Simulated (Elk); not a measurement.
## Bands of MnAu4 in the lowest magnetic state tried

Wanted: the exchange-split electronic structure of MnAu4.

Program: Elk 11.2.3 (patched build). Level of theory: PBE; all-electron APW+lo, Dirac cores, scalar-relativistic bands. Results are calculated unless marked as measured.

## Step 1: The structure

The structure is tetragonal, space group I4/m (No. 87). The conventional cell has a = 6.531 Å, b = 6.531 Å, c = 4.002 Å, α = 90.00°, β = 90.00°, γ = 90.00°. Mn has 12 Au at 2.86 to 2.93 Å nearest. Nearest to Au lie 9 Au at 2.85 to 2.98 Å and 3 Mn at 2.86 to 2.93 Å. Farther neighbours are not listed.

The cell comes from a database of computed structures and need not be the stable phase.

## Step 2: The magnetic state

Bands and densities of states are read from a converged potential, so the magnetic state comes first.

This is the lowest of the starts that converged (ferro +).

Moments are seeded by fields in the spheres (the last three columns under atoms), set against the wanted direction and reduced each loop.

File elk.in:

```
tasks
  0
  33
  73

xctype
  20

rgkmax
  7.0

nempty
  8

swidth
  0.001837

reducebf
  0.5

epsengy
  1e-05

maxscl
  100

lmaxi
  3

spinpol
  .true.

sppath
  './'

avec
  -6.17047858567 6.17047858567 3.78145286432
  6.17047858567 -6.17047858567 3.78145286432
  6.17047858567 6.17047858567 -3.78145286432

atoms
  2
  'Mn.in'
  1
  0.0000000000 0.0000000000 0.0000000000   0.000000 0.000000 -0.175000
  'Au.in'
  4
  0.6015449600 0.7953882600 0.3969332300   0.000000 0.000000 0.000000
  0.7953882600 0.3984550400 0.1938433000   0.000000 0.000000 0.000000
  0.2046117400 0.6015449600 0.8061567000   0.000000 0.000000 0.000000
  0.3984550400 0.2046117400 0.6030667700   0.000000 0.000000 0.000000

ngridk
  10 10 10

plot3d
  0 0 0
  1 0 0
  0 1 0
  0 0 1
  26 26 26
```

Launch:

```bash
$ OMP_NUM_THREADS=4 elk
```

Numbers of over 12 decimals in the logs are rounded to 6 here.

The log of the run:

```text
Warning(init1): few empty states an atom for a second variation :    8.000000000
 they are its basis, with spin, DFT+U, afieldc (12 by default), in Hartree-Fock and RDMFT; 30 and more for pressures
Warning(gndstate): core states of species 2 leak from the muffin-tin :   0.2013571469E-03

--- INFO.OUT ---
┌─────────────────────────┐
│ Elk code version 11.2.3 │
└─────────────────────────┘

All units are atomic (Hartree, Bohr, etc.)

┌─────────────────────────────────────────────────┐
│ Ground-state run starting from atomic densities │
└─────────────────────────────────────────────────┘

Lattice vectors :
  -6.170478586       6.170478586       3.781452864
   6.170478586      -6.170478586       3.781452864
   6.170478586       6.170478586      -3.781452864

Species : 1 (Mn)
 parameters loaded from : Mn.in
 name : manganese
 nuclear charge    :   -25.00000000
 electronic charge :    25.00000000
 atomic mass :    100145.9370
 muffin-tin radius :    2.400000000
 number of radial points in muffin-tin :    993
 inner part over the whole radius :   0.9953723401E-02
 number on inner part of muffin-tin    :    700
 approximate nuclear radius :   0.7074591925E-04
 number of mesh points to nuclear radius :    330
 atomic positions (lattice), magnetic fields (Cartesian) :
  1 :   0.00000000  0.00000000  0.00000000    0.00000000  0.00000000 -0.17500000

Species : 2 (Au)
 parameters loaded from : Au.in
 name : gold
 nuclear charge    :   -79.00000000
 electronic charge :    79.00000000
 atomic mass :    359048.0562
 muffin-tin radius :    2.666673100
 number of radial points in muffin-tin :   1393
 inner part over the whole radius :   0.9949535522E-02
 number on inner part of muffin-tin    :    999
 approximate nuclear radius :   0.1033733540E-03
 number of mesh points to nuclear radius :    525
 atomic positions (lattice), magnetic fields (Cartesian) :
  1 :  -0.39845504 -0.20461174  0.39693323    0.00000000  0.00000000  0.00000000
  2 :  -0.20461174  0.39845504  0.19384330    0.00000000  0.00000000  0.00000000
  3 :   0.20461174 -0.39845504 -0.19384330    0.00000000  0.00000000  0.00000000
  4 :   0.39845504  0.20461174 -0.39693323    0.00000000  0.00000000  0.00000000

Total number of atoms per unit cell :    5
Total muffin-tin volume :    375.6356295
 ratio of muffin-tin to unit cell volume :   0.6522444576

Spin treatment :
 spin-polarised
 global magnetic field (Cartesian) :    0.000000000       0.000000000       0.000000000
 collinear magnetisation in z-direction

Number of Bravais lattice symmetries :   16
Number of crystal symmetries         :    8
Crystal has inversion symmetry
Real symmetric eigensolver will be used

k-point grid :     10    10    10
k-point offset :    0.000000000       0.000000000       0.000000000
k-point set is reduced with full crystal symmetry group
Total number of k-points :      144

Muffin-tin radius times maximum |G+k| :    7.000000000
 using average radius
Maximum |G+k| for APW functions       :    2.678566153
Maximum (1/2)|G+k|²                   :    3.587358318
Maximum |G| for potential and density :    12.00000000
Constant for pseudocharge density :    8
 order of it for each species :   15  15
 order of it for pair densities of each species (exact exchange by exxq0 0: 15) :    7  10
Radial integration step length :    1

G-vector grid sizes :     40    40    40
Number of G-vectors :    16819

Maximum angular momentum used for
 APW functions            :    8
 outer part of muffin-tin :    6
 inner part of muffin-tin :    3

Number of empty states         :     40
Total number of valence states :    220
Total number of core states    :    202

Third-order local-orbitals added for an l without core states : T
Total number of local-orbitals :    175

Exchange-correlation functional :     20     0     0
 Perdew-Burke-Ernzerhof, Phys. Rev. Lett. 77, 3865 (1996)
 gradient requirement :    1
 generalised gradient approximation (GGA)

Smearing type :    3
 Fermi-Dirac
Smearing width :   0.1837000000E-02
Effective electronic temperature (K) :    580.0787206

Mixing type :    3
 Broyden mixing, J. Phys. A: Math. Gen. 17, L317 (1984)

Kohn-Sham potential initialised from atomic data

┌──────────────────────────────┐
│ Self-consistent loop started │
└──────────────────────────────┘

┌─────────────────┐
│ Loop number : 1 │
└─────────────────┘

Energies :
 Fermi                       :     0.122290
 sum of occupied eigenvalues :     -47573.128434602
 electron kinetic            :      88691.892438141
 core electron kinetic       :      85069.934162753
 Coulomb                     :     -164527.86216622
 Coulomb potential           :     -134363.51791100
 nuclear-nuclear             :     -7239.6666776736
 electron-nuclear            :     -180394.72313416
 Hartree                     :      23106.527645620
 Madelung                    :     -97346.103210716
 xc potential                :     -1901.4078678995
 xc effective B-field        :    -0.73076762091608E-01
 external B-field            :      0.000000
 exchange                    :     -1492.3671958190
 correlation                 :     -20.596594473172
 electron entropic           :    -0.19216447589181E-02
 total energy                :     -77348.935440012
 (external B-field energy excluded from total)

Density of states at Fermi energy :    173.1747524
 (states/Hartree/unit cell)

Estimated indirect band gap :   0.1268226283E-04
 from k-point 102 to k-point 35
Estimated direct band gap   :   0.7253940261E-03
 at k-point 51

Charges :
 core                        :    202.0000000
 valence                     :    139.0000000
 interstitial                :    6.246930339
 muffin-tins (core leakage)
  species : 1 (Mn)
   atom 1                    :    25.77876264     ( -0.2246776525E-06)
  species : 2 (Au)
   atom 1                    :    77.24357675     (  0.2220388454E-03)
   atom 2                    :    77.24357675     (  0.2220388454E-03)
   atom 3                    :    77.24357675     (  0.2220388454E-03)
   atom 4                    :    77.24357675     (  0.2220388454E-03)
 total in muffin-tins        :    334.7530697
 total calculated charge     :    340.9967781
 total charge                :    341.0000000
 error                       :   0.3221934422E-02

Moments :
 interstitial                :  -0.4587051234E-01
 muffin-tins
  species : 1 (Mn)
   atom 1                    :    1.973407560
  species : 2 (Au)
   atom 1                    :   0.1186885467
   atom 2                    :   0.1186885467
   atom 3                    :   0.1186885467
   atom 4                    :   0.1186885467
 total in muffin-tins        :    2.448161747
 total moment                :    2.402291234

[... earlier loops left out ...]

┌──────────────────┐
│ Loop number : 22 │
└──────────────────┘

Energies :
 Fermi                       :     0.295470
 sum of occupied eigenvalues :     -47543.689552015
 electron kinetic            :      88724.580159876
 core electron kinetic       :      85070.797807690
 Coulomb                     :     -164560.42090723
 Coulomb potential           :     -134286.82546779
 nuclear-nuclear             :     -7239.6666776736
 electron-nuclear            :     -180538.53982588
 Hartree                     :      23217.785596322
 Madelung                    :     -97417.008173341
 xc potential                :     -1981.1460041857
 xc effective B-field        :    -0.298240
 external B-field            :      0.000000
 exchange                    :     -1493.8577411051
 correlation                 :     -20.594263686153
 electron entropic           :    -0.47570170865969E-03
 total energy                :     -77350.293227850
 (external B-field energy excluded from total)

Density of states at Fermi energy :    42.46035659
 (states/Hartree/unit cell)

Estimated indirect band gap :   0.3210422235E-03
 from k-point 101 to k-point 32
Estimated direct band gap   :   0.3619840948E-02
 at k-point 8

Charges :
 core                        :    202.0000000
 valence                     :    139.0000000
 interstitial                :    5.621525443
 muffin-tins (core leakage)
  species : 1 (Mn)
   atom 1                    :    23.54970271     ( -0.2246772688E-06)
  species : 2 (Au)
   atom 1                    :    77.95719296     (  0.2013571469E-03)
   atom 2                    :    77.95719296     (  0.2013571469E-03)
   atom 3                    :    77.95719296     (  0.2013571469E-03)
   atom 4                    :    77.95719296     (  0.2013571469E-03)
 total in muffin-tins        :    335.3784746
 total calculated charge     :    340.9969567
 total charge                :    341.0000000
 error                       :   0.3043287746E-02

Moments :
 interstitial                :   0.1123910628
 muffin-tins
  species : 1 (Mn)
   atom 1                    :    3.984359209
  species : 2 (Au)
   atom 1                    :   0.1510000939E-01
   atom 2                    :   0.1510000939E-01
   atom 3                    :   0.1510000939E-01
   atom 4                    :   0.1510000939E-01
 total in muffin-tins        :    4.044759247
 total moment                :    4.157150310

┌──────────────────────────────┐
│ Self-consistent loop stopped │
└──────────────────────────────┘

Warning : core states of species 2 leak from the muffin-tin :   0.2013571469E-03

Wrote STATE.OUT
```

Wall time 36 min (4 threads of Arm Neoverse V1, shared host); peak memory 1.1 GiB; 2.4 h of CPU time.

Spin moment in the muffin-tin sphere by atom:

```csv
atom,spin moment in the muffin-tin sphere (μB)
Mn1,3.98
Au2,0.02
Au3,0.02
Au4,0.02
Au5,0.02
```

Read from the output:

```yaml
density_of_states_at_the_fermi_level: 1.560 states/eV/cell
moment_between_the_spheres: 0.1124 μB
magnetization: 4.157 μB
final_state: ferromagnetic
```

## Step 3: Levels along a path and on the mesh

The potential is kept. Point names follow a standard table for this cell's lattice and can differ from other conventions. The density of states is interpolated from the levels on the mesh (so its value at the Fermi level can differ from the smeared one of the ground-state run), and the bands are solved anew along a path of special points.

elk.in: that of step 2 with these lines changed.

```diff
@@ -1,5 +1,5 @@
 tasks
-  0
-  33
-  73
+  10
+  20
+  15
 
@@ -44,3 +44,3 @@
   1
-  0.0000000000 0.0000000000 0.0000000000   0.000000 0.000000 -0.175000
+  0.0000000000 0.0000000000 0.0000000000   0.000000 0.000000 -0.000175
   'Au.in'
@@ -55,7 +55,14 @@
 
-plot3d
-  0 0 0
-  1 0 0
-  0 1 0
-  0 0 1
-  26 26 26
+wplot
+  300 60 1
+  -0.35000 0.25000
+
+plot1d
+  7 84
+  0.00000000 0.00000000 0.00000000
+  -0.50000000 0.50000000 0.00000000
+  -0.50000000 0.50000000 0.50000000
+  0.00000000 0.00000000 0.00000000
+  -0.34389008 -0.34389008 0.34389008
+  -0.65610992 0.34389008 0.65610992
+  -0.50000000 0.50000000 0.50000000
```

Launch:

```bash
$ OMP_NUM_THREADS=4 elk
```

The log of the run:

```text
┌─────────────────────────────────┐
│ Elk code version 11.2.3 started │
└─────────────────────────────────┘

Info(readinput): the functional depends on the density's gradient
 muffin-tin radial points multiplied by    2.00000
 (not where nrmtscf is given)

┌───────────────────┐
│ Current task : 10 │
└───────────────────┘
Info(checkmt): changed muffin-tin radius of species 2 (Au) from   2.8000 to   2.6667

Info(writedos):
 Total density of states written to TDOS.OUT

 Partial density of states written to PDOS_Sss_Aaaaa.OUT
 for all species and atoms

 Spin-quantisation axis :    0.000000000       0.000000000       1.000000000

 Eigenvalues of a random matrix symmetrised with the site
 symmetries in the Yₗₘ basis written to ELMIREP.OUT for all
 species and atoms. Degenerate eigenvalues correspond to
 irreducible representations of each site symmetry group

 Interstitial density of states written to IDOS.OUT

 Fermi energy is at zero in plots

 DOS units are states/Hartree/unit cell

┌───────────────────┐
│ Current task : 20 │
└───────────────────┘

Info(bandstr):
 Band structure plot written to BAND.OUT

 Fermi energy is at zero in plot

 Vertex location lines written to BANDLINES.OUT

┌───────────────────┐
│ Current task : 15 │
└───────────────────┘

Warning(init1): few empty states an atom for a second variation :    8.000000000
 they are its basis, with spin, DFT+U, afieldc (12 by default), in Hartree-Fock and RDMFT; 30 and more for pressures

Info(writelsj):
 muffin-tin L, S and J expectation values written to LSJ.OUT

┌──────────────────┐
│ Elk code stopped │
└──────────────────┘
```

It took 9.9 min on 4 threads; peak memory 1.2 GiB; 33 min of CPU time.

The electronic bands at the labelled points (eV, zero at the Fermi level; # counts the bands kept):

```csv
point,up #27,up #28,up #29,up #30,down #22,down #23,down #24,down #25
Γ,1.08,1.64,1.64,2.34,-1.55,0.56,1.10,1.25
0.45 of the way,-0.91,1.36,1.91,4.93,-1.85,0.02,1.04,1.14
X,-1.52,0.72,3.11,3.16,-2.16,0.67,0.91,0.93
halfway,-1.65,-0.79,0.46,2.88,-2.15,-1.14,-0.15,0.89
M,-1.58,-1.58,-1.49,1.26,-2.05,-1.74,-1.74,1.44
halfway,-1.59,-0.53,2.25,3.96,-2.09,-1.22,0.79,1.04
Γ,1.08,1.64,1.64,2.34,-1.55,0.56,1.10,1.25
0.53 of the way,1.67,1.67,1.95,2.08,-0.15,-0.15,-0.08,0.86
Z,-0.87,-0.87,-0.83,-0.61,-1.55,-1.47,-1.47,-0.30
halfway,-1.45,-1.06,1.43,1.53,-1.66,-0.91,-0.76,0.94
Z0,-0.87,-0.87,-0.83,-0.61,-1.55,-1.47,-1.47,-0.30
0.44 of the way,-1.55,-1.47,-1.47,-0.46,-1.68,-1.68,-1.51,-0.23
M,-1.58,-1.58,-1.49,1.26,-2.05,-1.74,-1.74,1.44
```

The density of states has structure finer than the step of the table below, so its rows give means over 0.5 eV, whole bins alone (the curve runs from -9.52 to 6.75 eV). Peaks (eV: height): up -4.57: 6.32, -3.27: 7.02, -2.29: 6.33, -1.85: 7.48; down -5.99: 5.82, -4.46: 6.08, -3.05: 6.18, 1.36: 6.33; Mn1 d up -1.85: 3.96; Mn1 d down 1.36: 4.84; Au2 d up -6.10: 0.955, -5.01: 0.979, -4.57: 1.25, -3.27: 1.29.

The density of states by energy, zero at the Fermi level; means over each step; values in states/eV/cell:

| energy (eV) | up | down | Mn1 d up | Mn1 d down | Au2 d up | Au2 d down |
| --- | --- | --- | --- | --- | --- | --- |
| -9.0 | 0.160 | 0.137 | 7.0e-5 | 7.9e-6 | 2.6e-4 | 2.3e-4 |
| -8.5 | 0.253 | 0.238 | 3.9e-4 | 1.5e-4 | 0.00141 | 0.00130 |
| -8.0 | 0.389 | 0.373 | 0.00147 | 5.5e-4 | 0.00575 | 0.00542 |
| -7.5 | 0.530 | 0.516 | 0.00500 | 0.00171 | 0.0199 | 0.0181 |
| -7.0 | 1.42 | 1.08 | 0.0277 | 0.00743 | 0.131 | 0.0927 |
| -6.5 | 3.28 | 2.76 | 0.0951 | 0.0242 | 0.505 | 0.420 |
| -6.0 | 4.80 | 4.94 | 0.168 | 0.0470 | 0.857 | 0.908 |
| -5.5 | 4.11 | 4.28 | 0.136 | 0.0351 | 0.784 | 0.835 |
| -5.0 | 4.39 | 4.28 | 0.167 | 0.0350 | 0.865 | 0.875 |
| -4.5 | 5.70 | 5.30 | 0.272 | 0.0389 | 1.13 | 1.10 |
| -4.0 | 5.20 | 4.69 | 0.514 | 0.0543 | 0.978 | 0.987 |
| -3.5 | 4.98 | 4.48 | 0.677 | 0.0706 | 0.918 | 0.959 |
| -3.0 | 4.44 | 4.64 | 0.819 | 0.0666 | 0.776 | 1.02 |
| -2.5 | 5.12 | 3.42 | 1.74 | 0.0439 | 0.735 | 0.770 |
| -2.0 | 6.29 | 1.90 | 2.88 | 0.0259 | 0.769 | 0.411 |
| -1.5 | 2.02 | 1.28 | 0.975 | 0.0890 | 0.213 | 0.183 |
| -1.0 | 0.823 | 0.986 | 0.224 | 0.151 | 0.0802 | 0.0964 |
| -0.5 | 0.786 | 1.11 | 0.151 | 0.267 | 0.0725 | 0.0711 |
| 0.0 | 0.726 | 0.860 | 0.104 | 0.282 | 0.0617 | 0.0455 |
| 0.5 | 0.773 | 0.643 | 0.0871 | 0.277 | 0.0594 | 0.0325 |
| 1.0 | 0.802 | 3.11 | 0.0735 | 2.07 | 0.0558 | 0.106 |
| 1.5 | 0.619 | 4.16 | 0.0449 | 3.00 | 0.0403 | 0.121 |
| 2.0 | 0.585 | 1.82 | 0.0357 | 0.969 | 0.0362 | 0.0670 |
| 2.5 | 0.663 | 0.763 | 0.0386 | 0.319 | 0.0371 | 0.0304 |
| 3.0 | 0.664 | 0.724 | 0.0346 | 0.254 | 0.0352 | 0.0261 |
| 3.5 | 0.833 | 0.886 | 0.0390 | 0.259 | 0.0444 | 0.0307 |
| 4.0 | 0.814 | 0.866 | 0.0347 | 0.179 | 0.0398 | 0.0339 |
| 4.5 | 0.710 | 0.927 | 0.0271 | 0.149 | 0.0317 | 0.0362 |
| 5.0 | 0.914 | 0.797 | 0.0303 | 0.0975 | 0.0368 | 0.0299 |
| 5.5 | 0.822 | 0.951 | 0.0246 | 0.0869 | 0.0310 | 0.0337 |
| 6.0 | 0.844 | 0.787 | 0.0245 | 0.0588 | 0.0303 | 0.0265 |

## Step 4: Results

```json
{"state": "ferromagnetic", "largest moment": "3.98 μB"}
```

In words: Right at the Fermi level (the table gives means over its steps) the density of states is 0.72 states/eV a cell for spin up and 0.93 for spin down. Within the window shown, the centres of the Mn1 d states of the two spins lie 3.6 eV apart, a rough measure of the splitting of the spins. The state is the lowest of the starts that converged; no opposed start was among them. These are Kohn–Sham levels without spin–orbit coupling.

[Logs and program files are shortened in this print: banners, set-up blocks, solver, clock and traceback lines can be left out without a mark of their own.]

[Logs are printed without paths, hosts, clocks, repeated set-up lines and the standing remarks that a program may print on its own settings, such as how far it seeks lower states.]

[Hosts, paths, dates, database ids (printed as entryN), source tags and the programs' standing remarks are cut or masked in the printed files.]

[Where a cell is said to come from a database of computed structures, the database is the Materials Project.]
